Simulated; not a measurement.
## PbS (Galena): what the settings do to the optical spectrum

Settings are changed, step by step, from a base run on PbS (Galena). The cell comes from an older database entry, whose edges can differ from later determinations, mostly by under a per cent.

Calculated with an electronic-structure code; DFT, PBE, plane-wave PAW, default files, scalar-relativistic, independent-particle optical response without local fields.

The database entry behind the starting cell differs from later determinations by our own check (about 0.1 % short), so it need not match the best structure at ambient conditions.

**1. The starting structure**

It takes space group Fm-3m (No. 225, cubic). The conventional cell has a = 5.931 Å, b = 5.931 Å, c = 5.931 Å, α = 90.00°, β = 90.00°, γ = 90.00°. Nearest to Pb lie 6 S at 2.97 Å. S has 6 Pb at 2.97 Å nearest. Farther neighbours and most contacts between anions are not listed.

**2. Spectrum**

With the density converged, the vertical transitions are summed over the zone.

File input.yaml:

```yaml
crystal:
  lattice:
    - [0.0, 2.96575, 2.96575]
    - [2.96575, 0.0, 2.96575]
    - [2.96575, 2.96575, 0.0]
  atoms:
    - { symbol: Pb, position: [0.0, 0.0, 0.0] }
    - { symbol: S, position: [0.5, 0.5, 0.5] }
kpoints:
  mp_grid: { grid: [7, 7, 7] }
scf:
  occupations: { method: fixed }
hamiltonian:
  xc: pbe
  pseudopotentials: { kind: paw }
output:
  optics:
    e_range: [0, 22]
    de: 0.05
    sigma: 0.1
    nscf_kmesh: { grid: [10, 10, 10] }
    bands: { spectra_wanted_up_to: 22 }
```

Run with:

```console
$ dft run input.yaml --threads 4 --pin off --max-ram 8192MiB --backend cpu --events-out ev --progress --plain --runs-dir out
```

Numbers of over 12 decimals in the logs are rounded to 6 here.

Output:

```text
[...]
Crystal: 2 atoms, lattice volume = 52.172 Å³
Basis set: ecut = 420 eV, 965 PW (Γ)
Bands: 14, of which v1, the nominal top of the filled ones, is band 10 counted from 1 (9 counted from 0)
[...]
Space group: Fm-3m (ITA 225), of the structure as read, at distance tolerance 3.7e-5 Å
k-points: 20 of 343
[...]
preconditioner: auto → none  [insulator: Δε(μ)=0.954 eV  Ē_g=15.460 eV  n_scr=14 (ndim 8)  ℏωp=23.0 eV  f_vac=0.000  ε∞_Penn≈3.2]
[...]
SCF 1 converged in 10 iterations: F = -12809.559464 eV  dr2 = 1.63e-15
[...]
SCF converged after 10 iterations
Free energy (F): -12809.559464 eV
[...]
Fermi energy:    8.192813 eV
[...]
(head of the table of spectra)
# eps_inf(xx yy zz) = 17.861507 17.861507 17.861507
# eps_inf_bands = all
# eps_inf_summed_bands(xx yy zz) = 17.808663 17.808663 17.808663
# eps_inf_completed(xx yy zz) = 17.861507 17.861507 17.861507
# k_sum = mesh_cells
# eps2_relative_error = 0.0024
# eps_inf_relative_error = 0.0037
# f_sum_n_eff(xx yy zz) = 18.214217 18.214217 18.214217 of n_electrons = 20.000000
# f_sum_n_eff_momentum_only(xx yy zz) = 13.866637 13.866637 13.866637
# n_bands = 39
# n_bands_set_by = photon_energy
# valid_up_to_ev = 30.809467
# evaluated_top_ev = 51.650000
# all_electron_strengths = true
# band_completion = completed
# lanczos_steps = 7
# wanted_up_to_ev = 22.000000
# change_inside_cells = 0.0006 (estimated)
```

The job ended after 2.6 s (4 threads of AMD EPYC 9B45 (Zen 5), shared host; peak memory 0.75 GiB; 9.4 s of CPU time).

This step gave:

- electronic dielectric constant ε∞, mean over x, y and z (by symmetry where fewer were run): 17.86
- absorption onset, first axis (α over 10⁴ cm⁻¹, or the direct gap if that lies higher): 0.5687 eV
- main peak of Im epsilon, first axis: 3.023 eV
- centre of weight of the strongest loss peak in the window: 15.43 eV
- photocurrent from vertical transitions in a film 500 nm thick on a perfect mirror (two passes), AM1.5G, no front reflection, all carriers collected: 62.84 mA/cm²
- least direct gap on the mesh: 0.3578 eV
- bands summed: 39
- spectra valid up to: 30.81 eV
- program's estimate of the k-sum error in Im epsilon: 0.24 %
- electrons in the f-sum: 18.21

The Im ε, any direction has structure finer than the step of the table below, so its rows give means over 1 eV, whole bins alone (the curve runs from 0 to 22 eV). Peaks (eV: height): 3.0: 37.6.

Table of Im ε, any direction by photon energy; means over each step:

```csv
photon energy (eV),"Im ε, any direction"
1,2.97
2,12.1
3,30.2
4,12.7
5,5.62
6,3.16
7,3.22
8,2.65
9,3.21
10,2.32
11,1.87
12,1.46
13,0.896
14,0.516
15,0.389
16,0.314
17,0.246
18,0.407
19,0.628
20,0.528
21,0.622
```

**3. Sum at the mesh points, 10×10×10**

Without k·p interpolation the sum runs over the mesh points alone, as most programs do it; it is cheaper and noisier.

input.yaml, as its differences from that of step 2:

```diff
@@ -21,2 +21,3 @@
     nscf_kmesh: { grid: [10, 10, 10] }
+    kdotp_interpolation: "off"
     bands: { spectra_wanted_up_to: 22 }
```

Output:

```text
[...]
Crystal: 2 atoms, lattice volume = 52.172 Å³
Basis set: ecut = 420 eV, 965 PW (Γ)
Bands: 14, of which v1, the nominal top of the filled ones, is band 10 counted from 1 (9 counted from 0)
[...]
k-points: 20 of 343
[...]
SCF 1 converged in 10 iterations: F = -12809.559464 eV  dr2 = 1.63e-15
[...]
SCF converged after 10 iterations
Free energy (F): -12809.559464 eV
[...]
Fermi energy:    8.192813 eV
[...]
(head of the table of spectra)
# eps_inf(xx yy zz) = 20.738053 20.738053 20.738053
# eps_inf_bands = all
# eps_inf_summed_bands(xx yy zz) = 20.685209 20.685209 20.685209
# eps_inf_completed(xx yy zz) = 20.738053 20.738053 20.738053
# k_sum = mesh_points (output.optics.kdotp_interpolation: off)
# eps_inf_relative_error = 0.2022
# f_sum_n_eff(xx yy zz) = 18.214334 18.214334 18.214334 of n_electrons = 20.000000
# f_sum_n_eff_momentum_only(xx yy zz) = 13.869067 13.869067 13.869067
# n_bands = 39
# n_bands_set_by = photon_energy
# valid_up_to_ev = 30.810613
# evaluated_top_ev = 51.650000
# all_electron_strengths = true
# band_completion = completed
# lanczos_steps = 7
# wanted_up_to_ev = 22.000000
```

The job ended after 1.5 s (4 threads; peak memory 0.41 GiB; 4.8 s of CPU time).

Read-outs, printed or worked out from the files:

```
electronic dielectric constant ε∞, mean over x, y and z (by symmetry where fewer were run) : 20.74
centre of weight of the strongest loss peak in the window                                  : 15.28 eV
```

The sum runs over mesh points 0.18 Å⁻¹ apart with no interpolation, so peaks are partly noise of the mesh and static values carry its error.

The Im ε has structure finer than the step of the table below, so its rows give means over 1 eV, whole bins alone (the curve runs from 0 to 22 eV). Peaks (eV: height): base run 3.0: 37.6; sum at the mesh points, 10×10×10 0.3: 12.3, 1.3: 12.1, 2.2: 20.5, 2.8: 52.3, 3.9: 35.1.

The runs together. The Im ε by photon energy; means over each step:

```csv
photon energy (eV),base run,"sum at the mesh points, 10×10×10"
1,2.97,2.21
2,12.1,10.1
3,30.2,29.1
4,12.7,16.1
5,5.62,4.92
6,3.16,3.34
7,3.22,3.09
8,2.65,2.80
9,3.21,3.07
10,2.32,2.40
11,1.87,1.91
12,1.46,1.44
13,0.896,0.868
14,0.516,0.520
15,0.389,0.407
16,0.314,0.312
17,0.246,0.236
18,0.407,0.407
19,0.628,0.595
20,0.528,0.551
21,0.622,0.638
```

ε∞ goes from 17.9 to 20.7, the least direct gap stays at 0.358 eV and the centre of weight of the strongest loss peak goes from 15.4 to 15.3 eV, in 56 % of the base run's time.

**4. Norm-conserving files**

Norm-conserving potentials need a higher cutoff and treat the core region otherwise than PAW, so they check the potentials.

This step: DFT, PBE, plane waves, norm-conserving files, scalar-relativistic, independent-particle optical response without local fields.

input.yaml, as its differences from that of step 3:

```diff
@@ -14,3 +14,3 @@
   xc: pbe
-  pseudopotentials: { kind: paw }
+  pseudopotentials: { kind: nc }
 output:
@@ -21,3 +21,2 @@
     nscf_kmesh: { grid: [10, 10, 10] }
-    kdotp_interpolation: "off"
     bands: { spectra_wanted_up_to: 22 }
```

Output:

```text
[...]
Crystal: 2 atoms, lattice volume = 52.172 Å³
Basis set: ecut = 850 eV, 2891 PW (Γ)
Bands: 14, of which v1, the nominal top of the filled ones, is band 10 counted from 1 (9 counted from 0)
[...]
k-points: 20 of 343
[...]
SCF 1 converged in 8 iterations: F = -2555.201957 eV  dr2 = 5.83e-9
[...]
SCF converged after 8 iterations
Free energy (F): -2555.201957 eV
[...]
Fermi energy:    8.448733 eV
[...]
(head of the table of spectra)
# eps_inf(xx yy zz) = 17.789105 17.789105 17.789105
# eps_inf_bands = all
# eps_inf_summed_bands(xx yy zz) = 17.729896 17.729896 17.729896
# eps_inf_completed(xx yy zz) = 17.789105 17.789105 17.789105
# k_sum = mesh_cells
# eps2_relative_error = 0.0025
# eps_inf_relative_error = 0.0037
# f_sum_n_eff(xx yy zz) = 18.468943 18.468943 18.468943 of n_electrons = 20.000000
# f_sum_n_eff_momentum_only(xx yy zz) = 19.177323 19.177323 19.177323
# n_bands = 39
# n_bands_set_by = photon_energy
# valid_up_to_ev = 30.861024
# evaluated_top_ev = 51.700000
# band_completion = completed
# lanczos_steps = 12
# wanted_up_to_ev = 22.000000
# change_inside_cells = 0.0007 (estimated)
```

It took 3.7 s on 4 threads; peak memory 0.84 GiB; 14 s of CPU time.

This step gave:

| Item | Value |
| --- | --- |
| electronic dielectric constant ε∞, mean over x, y and z (by symmetry where fewer were run) | 17.79 |
| absorption onset, first axis (α over 10⁴ cm⁻¹, or the direct gap if that lies higher) | 0.5724 eV |
| main peak of Im epsilon, first axis | 3.030 eV |
| centre of weight of the strongest loss peak in the window | 15.39 eV |
| photocurrent from vertical transitions in a film 500 nm thick on a perfect mirror (two passes), AM1.5G, no front reflection, all carriers collected | 62.72 mA/cm² |
| least direct gap on the mesh | 0.3631 eV |
| spectra valid up to | 30.86 eV |
| program's estimate of the k-sum error in Im epsilon | 0.25 % |
| electrons in the f-sum | 18.47 |

The runs together. Im ε against photon energy; read off at these points:

```csv
photon energy (eV),base run,norm-conserving files
0.0,0,0
0.5,1.34,1.31
1.0,2.76,2.71
1.5,5.50,5.42
2.0,10.8,10.7
2.5,22.5,22.2
3.0,37.6,37.4
3.5,19.3,19.5
4.0,12.6,12.6
4.5,8.27,8.33
5.0,5.36,5.40
5.5,4.02,4.04
6.0,3.03,3.05
6.5,2.63,2.65
7.0,3.25,3.26
7.5,2.65,2.66
8.0,2.50,2.50
8.5,4.27,4.25
9.0,2.74,2.75
9.5,2.79,2.83
10.0,2.39,2.38
10.5,2.05,2.06
11.0,1.83,1.84
11.5,1.69,1.71
12.0,1.48,1.48
12.5,1.21,1.22
13.0,0.836,0.864
13.5,0.581,0.590
14.0,0.514,0.523
14.5,0.431,0.440
15.0,0.388,0.395
15.5,0.366,0.374
16.0,0.322,0.332
16.5,0.276,0.284
17.0,0.238,0.245
17.5,0.266,0.272
18.0,0.405,0.412
18.5,0.546,0.561
19.0,0.665,0.686
19.5,0.598,0.618
20.0,0.512,0.529
20.5,0.526,0.543
21.0,0.875,0.900
21.5,0.408,0.423
22.0,0.246,0.253
```

ε∞ goes from 17.9 to 17.8, the least direct gap goes from 0.358 to 0.363 eV, the onset goes from 0.569 to 0.572 eV and the main peak goes from 3.02 to 3.03 eV, at 1.4 times the base run's time.

**5. The ladder**

Times are for 4 threads of AMD EPYC 9B45 (Zen 5), shared host. Results by setting:

```csv
no.,run,"electronic dielectric constant ε∞, mean over x, y and z (by symmetry where fewer were run)",least direct gap on the mesh (eV),centre of weight of the strongest loss peak in the window (eV),time,memory (GiB)
1,spectrum,17.86,0.3578,15.43,2.6 s,0.75
2,"sum at the mesh points, 10×10×10 (k not converged)",20.74,0.3578,15.28,1.5 s,0.41
3,norm-conserving files,17.79,0.3631,15.39,3.7 s,0.84
```

**6. Outcome**

| Quantity | Value |
| --- | --- |
| electronic dielectric constant ε∞, mean over x, y and z (by symmetry where fewer were run) (independent particles) | 17.9 |
| absorption onset, first axis (α over 10⁴ cm⁻¹, or the direct gap if that lies higher) | 0.569 eV |
| main peak of Im epsilon, first axis | 3.02 eV |
| centre of weight of the strongest loss peak in the window, first axis | 15.4 eV |
| photocurrent from vertical transitions in a film 500 nm thick on a perfect mirror (two passes), AM1.5G, no front reflection, all carriers collected | 62.8 mA/cm² |

ε∞ moves most in “sum at the mesh points, 10×10×10” (+16 %). It changes by under 1 % in “norm-conserving files”. The absorption coefficient passes 10⁴ cm⁻¹ at 0.57 eV, in the infrared, so it absorbs across the visible. Across the runs of step 5 the electronic dielectric constant ε∞, mean over x, y and z (by symmetry where fewer were run) runs from 17.8 (norm-conserving files) to 20.7 (sum at the mesh points, 10×10×10 (k not converged)). Excitons and phonon-assisted transitions are missing, and so are local fields; PBE gaps are as a rule too small, which pulls the onset down and ε∞ up, while the missing spin-orbit coupling works the other way with such heavy atoms. In the base run ε includes the program's bounded estimate of what the bands above those summed add. Spin-orbit coupling is left out although heavy atoms are present.

[Logs are printed without paths, hosts, clocks, repeated set-up lines and the standing remarks that a program may print on its own settings, such as how far it seeks lower states.]

[Hosts, paths, dates, database ids (printed as entryN), source tags and the programs' standing remarks are cut or masked in the printed files.]
